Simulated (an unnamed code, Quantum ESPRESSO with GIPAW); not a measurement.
## 13C and 1H NMR of KHCO3 (Kalicinite), calculated

The task is to compute NMR shifts of KHCO3 (Kalicinite) site by site and to simulate its spectra.

What was measured: 13C isotropic shift 161.4 ppm, in “Capturing carbon dioxide from air with charged-sorbents” (2024; PMC11186774). Shifts are on the scales named with the reference lines below.

Main program and level: Quantum ESPRESSO with GIPAW 8.0dev (patched build); DFT, PBEsol, plane-wave PAW (pslibrary 1.0.0 recipes), scalar-relativistic, GIPAW; a patched development version of the program.

Report form: the programs' logs are mostly left out.

### 1. The starting structure

The structure is monoclinic, space group P2_1/c (No. 14). The conventional cell has a = 3.711 Å, b = 5.631 Å, c = 15.141 Å, α = 90.00°, β = 103.75°, γ = 90.00°. Nearest to K lie 8 O at 2.74 to 3.00 Å. Nearest to O lie 2 H at 1.05 to 2.72 Å and 1 C at 1.35 Å and 2 K at 2.80 to 2.91 Å. O has 1 C at 1.28 Å and 2 H at 1.48 to 2.34 Å and 2 K at 2.74 to 2.83 Å nearest. O has 1 C at 1.26 Å and 4 K at 2.74 to 3.00 Å nearest. Nearest to C lie 3 O at 1.26 to 1.35 Å. Nearest to H lie 1 O at 1.05 Å. Farther neighbours and most contacts between anions are not listed.

The cell is an entry of the Crystallography Open Database.

This structure had its atoms relaxed beforehand (DFT, PBEsol-D3(BJ), plane-wave PAW, default files (PAW set soft_2), scalar-relativistic, the unnamed code), starting from the database entry, since shieldings follow bond lengths closely.

### 2. The SCF step

First the ground state. The response equations take the occupied wavefunctions as exact, so conv_thr is set much tighter than for an energy. No empty states are asked for: the response is solved without them. The D3 switch adds an energy alone and leaves the states untouched. The mesh has a spacing of 0.44 Å⁻¹ at most. The PAW files were made with ld1.x from the pslibrary 1.0.0 recipes, with GIPAW reconstruction switched on.

scf.in reads:

```
&control
  calculation = 'scf'
  prefix = 'x'
  outdir = './tmp/'
  pseudo_dir = './'
/
&system
  ibrav = 0
  nat = 24
  ntyp = 4
  ecutwfc = 55
  ecutrho = 330
  nbnd = 64
  vdw_corr = 'grimme-d3'
  dftd3_version = 4
/
&electrons
  conv_thr = 1.0d-10
  mixing_beta = 0.7
  electron_maxstep = 100
/
ATOMIC_SPECIES
  K 39.098 K.pbesol-spn-kjpaw_psl.1.0.0-gipaw.UPF
  O 15.999 O.pbesol-n-kjpaw_psl.1.0.0-gipaw.UPF
  C 12.011 C.pbesol-n-kjpaw_psl.1.0.0-gipaw.UPF
  H 1.008 H.pbesol-kjpaw_psl.1.0.0-gipaw.UPF
CELL_PARAMETERS angstrom
  3.71070000 0.00000000 0.00000000
  0.00000000 5.63070000 0.00000000
  -3.59972613 0.00000000 14.70635087
ATOMIC_POSITIONS crystal
  K 0.04672672 0.47276419 0.66599248
  K 0.95327328 0.97276419 0.83400752
  K 0.95327328 0.52723581 0.33400752
  K 0.04672672 0.02723581 0.16599248
  O 0.43660616 0.77831621 0.57605752
  O 0.56339384 0.27831621 0.92394248
  O 0.56339384 0.22168379 0.42394248
  O 0.43660616 0.72168379 0.07605752
  O 0.44695979 0.17884699 0.58091159
  O 0.55304021 0.67884699 0.91908841
  O 0.55304021 0.82115301 0.41908841
  O 0.44695979 0.32115301 0.08091159
  O 0.29905634 0.96657589 0.69269520
  O 0.70094366 0.46657589 0.80730480
  O 0.70094366 0.03342411 0.30730480
  O 0.29905634 0.53342411 0.19269520
  C 0.39205789 0.98281433 0.61833555
  C 0.60794211 0.48281433 0.88166445
  C 0.60794211 0.01718567 0.38166445
  C 0.39205789 0.51718567 0.11833555
  H 0.48789510 0.81093965 0.51182335
  H 0.51210490 0.31093965 0.98817665
  H 0.51210490 0.18906035 0.48817665
  H 0.48789510 0.68906035 0.01182335
K_POINTS automatic
  4 3 1 1 1 1
```

On the command line:

```sh
> mpirun -np 8 pw.x -nk 4 -in scf.in > scf.out
```

It converged in 43 cycles to an estimated accuracy of 4e-11 Ry, on 4 irreducible k-points.

### 3. Shieldings

A uniform field breaks periodicity, so gipaw.x applies it as a wave of small q and takes the limit. It solves for the first-order states, builds the induced current and gets the field at each nucleus by Biot–Savart; the PAW spheres add what the smooth waves miss near the nuclei. pawproj makes the reconstruction use the PAW data sets' own projectors.

nmr.in reads:

```
&inputgipaw
  job = 'nmr'
  prefix = 'x'
  tmp_dir = './tmp/'
  restart_mode = 'from_scratch'
  verbosity = 'low'
  q_gipaw = 0.01
  spline_ps = .true.
  conv_threshold = 1.0d-14
  use_nmr_macroscopic_shape = .false.
  pawproj(1) = .true.
  pawproj(2) = .true.
  pawproj(3) = .true.
  pawproj(4) = .true.
/
```

On the command line:

```sh
> mpirun -np 8 gipaw.x -in nmr.in > nmr.out
```

The f-sum rule is met to 0.013 of 126.9 (0.01 %). Converged shieldings require that this miss be small, but a small miss does not prove them.

From the symmetric part of each tensor, with principal values σ11 ≤ σ22 ≤ σ33: σ_iso is their mean, the span is σ33 − σ11 and the skew 3(σ_iso − σ22)/span. (gipaw.x prints an anisotropy in another convention.)

```tsv
site	atom no.	atoms in cell	σ_iso (ppm)	span (ppm)	skew
K	1	4	1196.7	15.9	0.16
O(1)	5	4	101.1	164.4	-0.51
O(2)	9	4	57.5	204.1	0.11
O(3)	13	4	53.6	270.8	0.42
C	17	4	0.8	102.3	-0.56
H	21	4	7.09	33.99	0.80
```

The macroscopic shape term is switched off. For a spherical sample the valence susceptibility of this run would add about 8 ppm to every site, a rough estimate, since the susceptibility converges slowly and lacks part of the PAW terms. Differences within the crystal don't depend on it, but shieldings of different compounds can't be compared to better than a few ppm without it.

In this run the largest span is that of O(3) (site symmetry 1), with principal values -62.7, 15.3 and 208.1 ppm. On O(2) the middle shielded direction lies 3° off its short bond to C.

How the isotropic values are made up (ppm). The core part is that of the free atom's core; bare is the current of the smooth valence states; the last two are what the PAW spheres add to the diamagnetic and the paramagnetic current:

```tsv
site	core	bare	reconstruction, dia	reconstruction, para
K	1192.4	122.0	-3.5	-114.2
O(1)	270.5	26.0	17.9	-213.4
O(2)	270.5	13.4	17.8	-244.2
O(3)	270.5	12.6	17.7	-247.3
C	200.0	-80.0	4.4	-123.6
H	0.0	6.3	0.8	0.0
```

### 4. Quadrupolar couplings

2H, 17O and 39K have a quadrupole moment, which couples to the field gradient and broadens the lines. The gradient is a property of the ground-state density and needs no response; it is taken from a second code that counts the whole PAW charge. C_Q = eQV_zz/h, with Q = 0.00285783 barn for 2H, -0.02558 barn for 17O, 0.0603 barn for 39K.

This step: DFT, PBEsol, plane-wave PAW, default files (PAW set soft_2), scalar-relativistic, field gradients (unnamed code), on the same atoms.

input.yaml reads:

```yaml
crystal:
  lattice:
    - [3.7107, 0.0, 0.0]
    - [0.0, 5.6307, 0.0]
    - [-3.5997261311, 0.0, 14.7063508689]
  atoms:
    - { symbol: K, position: [0.0467267246, 0.472764194, 0.665992481] }
    - { symbol: K, position: [0.9532732754, 0.972764194, 0.834007519] }
    - { symbol: K, position: [0.9532732754, 0.527235806, 0.334007519] }
    - { symbol: K, position: [0.0467267246, 0.027235806, 0.165992481] }
    - { symbol: O, position: [0.4366061576, 0.7783162115, 0.5760575213] }
    - { symbol: O, position: [0.5633938424, 0.2783162115, 0.9239424787] }
    - { symbol: O, position: [0.5633938424, 0.2216837885, 0.4239424787] }
    - { symbol: O, position: [0.4366061576, 0.7216837885, 0.0760575213] }
    - { symbol: O, position: [0.4469597873, 0.1788469887, 0.5809115882] }
    - { symbol: O, position: [0.5530402127, 0.6788469887, 0.9190884118] }
    - { symbol: O, position: [0.5530402127, 0.8211530113, 0.4190884118] }
    - { symbol: O, position: [0.4469597873, 0.3211530113, 0.0809115882] }
    - { symbol: O, position: [0.2990563418, 0.9665758928, 0.6926951962] }
    - { symbol: O, position: [0.7009436582, 0.4665758928, 0.8073048038] }
    - { symbol: O, position: [0.7009436582, 0.0334241072, 0.3073048038] }
    - { symbol: O, position: [0.2990563418, 0.5334241072, 0.1926951962] }
    - { symbol: C, position: [0.3920578866, 0.9828143258, 0.6183355507] }
    - { symbol: C, position: [0.6079421134, 0.4828143258, 0.8816644493] }
    - { symbol: C, position: [0.6079421134, 0.0171856742, 0.3816644493] }
    - { symbol: C, position: [0.3920578866, 0.5171856742, 0.1183355507] }
    - { symbol: H, position: [0.4878950963, 0.8109396465, 0.5118233516] }
    - { symbol: H, position: [0.5121049037, 0.3109396465, 0.9881766484] }
    - { symbol: H, position: [0.5121049037, 0.1890603535, 0.4881766484] }
    - { symbol: H, position: [0.4878950963, 0.6890603535, 0.0118233516] }
kpoints:
  mp_grid: { grid: [5, 3, 2] }
scf:
  occupations: { method: fixed }
hamiltonian:
  xc: pbesol
output:
  forces: false
  stress: false
  efg:
    quadrupole_moments_barn: { K: 0.0603, O: -0.02558, H: 0.00285783 }
```

On the command line:

```sh
> dft run input.yaml --threads 8 --pin off --max-ram 16384MiB --backend cpu --events-out ev --progress --plain --runs-dir out
```

Wall time 3 s (8 threads); peak memory 1.4 GiB; 21 s of CPU time.

The same from gipaw.x, job efg, which warns that it leaves out the neighbours' augmentation charge. V_zz in 10²¹ V/m²:

```tsv
site	unnamed code	gipaw.x	η_Q, first	η_Q, second
K	0.854	0.864	0.30	0.41
O(1)	12.399	12.433	0.36	0.34
O(2)	11.295	11.226	0.76	0.78
O(3)	-12.179	-12.284	0.75	0.72
C	2.250	2.784	0.82	0.80
H	1.591	2.632	0.25	0.18
```

Among gradients over 0.05 the ratio is farthest from one on H, by 65 %; the first column is used below.

Among nuclei of half-integer spin the second-order effect is largest for 17O on O(3) (spin 5/2, C_Q 7.53 MHz): at 9.4 T it moves the centre of gravity of the MAS line by -137 ppm from δ_iso, and by a quarter of that at twice the field, by δ_Q = −(3/40)(C_Q/ν0)²(1 + η²/3)[I(I+1) − 3/4]/[I²(2I−1)²] × 10⁶ ppm with ν0 = 54.3 MHz.

### 5. From shieldings to shifts

A shielding is counted from the bare nucleus and a shift from a reference compound, with the opposite sign. A fitted line does better than one reference, as its slope takes up part of the functional's error. For ¹H and ⁷Li, with little paramagnetic shielding, slope and scatter come mostly from geometry, vibration and the shape term.

To turn shieldings into shifts, lines fitted to measured solids are used. 13C: δ = (162.2 − σ), zero at TMS, fitted to 5 measured values, from C, Li2CO3, MgCO3, Na2CO3 and SiC, with a scatter of 0.85 ppm r.m.s. (this compound left out), on σ without the shape term; 1H: δ = (29.71 − σ) / 1.204, zero at TMS, fitted to 11 measured values, from Ca(BH4)2, Ca(OH)2, CsH2PO4, LiBH4, LiH, MgH2, NaH, NaOH and NH4H2PO4, with a scatter of 0.61 ppm r.m.s., with σ taken with the shape term of a sphere (7.5 ppm here). Kinds of site that fitted badly were split off after the misses were seen, so the scatter is that of the points kept.

Covalently bonded atoms count as neighbours within 1.18 times the sum of their radii. Otherwise a cation's neighbours lie within 1.2 times its shortest bond (1.3 for large cations, each anion's radius taken off where they differ), and an anion's are the cations that count it.

```tsv
site	atom no.	atoms in cell	surroundings	bonds (Å)	δ_iso (ppm)	C_Q (MHz)	η_Q
K	1	4	KO8	2.74 to 3.00	-	1.25	0.30
O(1)	5	4	hydroxyl; 4 neighbours	1.05 to 2.91	-	-7.67	0.36
O(2)	9	4	bound to CK2	1.28 to 2.83	-	-6.99	0.76
O(3)	13	4	bound to CK4	1.26 to 3.00	-	7.53	0.75
C	17	4	CO3	1.26 to 1.35	161.5	-	-
H	21	4	bound to O, H bond to O at 1.48 Å	1.051	12.53	0.110	0.25
```

By surroundings the O shieldings are 5-coordinate: 53.6; 3-coordinate: 57.5; hydroxyl: 101.1 ppm.

Simulated spectrum, 13C MAS at 40 kHz, 14.1 T (151.0 MHz), lines broadened by 0.8 ppm; rigid lattice, with dipolar and J couplings left out: a single narrow line at 161.5 ppm.

Simulated spectrum, 1H MAS at 62.5 kHz, 20 T (851.5 MHz), lines broadened by 0.5 ppm; rigid lattice, with dipolar and J couplings left out: a single narrow line at 12.53 ppm.

Simulated spectrum: 17O fast MAS, 9.4 T (54.3 MHz), central transition to second order, lines broadened by 5.0 ppm; the axis counts ppm from the isotropic position of O(1), as −Δσ; rigid lattice, with dipolar and J couplings and satellite transitions left out.

offset (ppm), intensity and a bar:
```
       79       0.00 
       66       0.00 
       53       0.00 
       40       0.19 ######
       28       0.23 #######
       15       0.25 #######
        2       0.27 ########
      -10       0.29 #########
      -23       0.46 ##############
      -36       0.52 ################
      -48       0.59 ##################
      -61       0.73 ######################
      -74       0.89 ###########################
      -79       1.00 ##############################
      -87       0.86 ##########################
      -98       0.93 ############################
      -99       0.93 ############################
     -112       0.67 ####################
     -117       0.73 ######################
     -125       0.58 ##################
     -137       0.43 #############
     -150       0.42 #############
     -163       0.44 #############
     -171       0.54 ################
     -175       0.45 #############
     -188       0.32 ##########
     -201       0.27 ########
     -214       0.22 #######
     -226       0.16 #####
     -239       0.06 ##
     -252       0.06 ##
     -264       0.05 ##
     -277       0.03 #
     -290       0.03 #
     -302       0.02 #
     -315       0.00 
     -328       0.00 
     -340       0.00
```

Most prominent maxima (ppm: height): -79: 1.00, -98: 0.93, -117: 0.73, -171: 0.54.

### 6. Comparison with the measured values

```tsv
quantity	site	measured	calculated	difference
13C isotropic shift (ppm)	C	161.4	161.5	+0.1
```

### 7. What came out

```json
{
  "13C shift": "161.5 ppm",
  "1H shift": "12.53 ppm",
  "2H size of C_Q": "0.110 MHz",
  "17O shielding without shape term": "53.6, 57.5, 101.1 ppm",
  "17O size of C_Q": "7.53, 6.99, 7.67 MHz",
  "39K shielding without shape term": "1196.7 ppm",
  "39K size of C_Q": "1.25 MHz"
}
```

What this shows: 13C has one site (CO3), with isotropic shift 161.5 ppm. 1H has one site (bound to O, H bond to O at 1.48 Å), with isotropic shift 12.53 ppm. Verdict on the shifts: 13C good, missed by 0.091 ppm at most, within the scatter of its line. No sound run at another cutoff or mesh is at hand, so convergence rests on the f-sum rule and on experience with these files. Hydrogen's values are less sure: spans of ¹H carry errors of some ppm on PAW files, the bulk susceptibility matters on its narrow scale, and it is treated as a fixed classical nucleus at 0 K. In PBE checks against another PAW code, field gradients made this way came out 2 to 6 % larger on O (three silicas and corundum) and 10 % smaller on Al (corundum alone). This build of gipaw.x prints that it is not audited and that its numbers are no references by themselves. It also reports spline_ps as false although the input sets it; why was not traced.

[Logs are printed without paths, hosts, clocks, repeated set-up lines and the standing remarks that a program may print on its own settings, such as how far it seeks lower states.]

[Hosts, paths, dates, database ids (printed as entryN), source tags and the programs' standing remarks are cut or masked in the printed files.]

[Where no reference line passes its bar on scatter, no shift is given, so a measured shift of this compound may stand uncompared.]
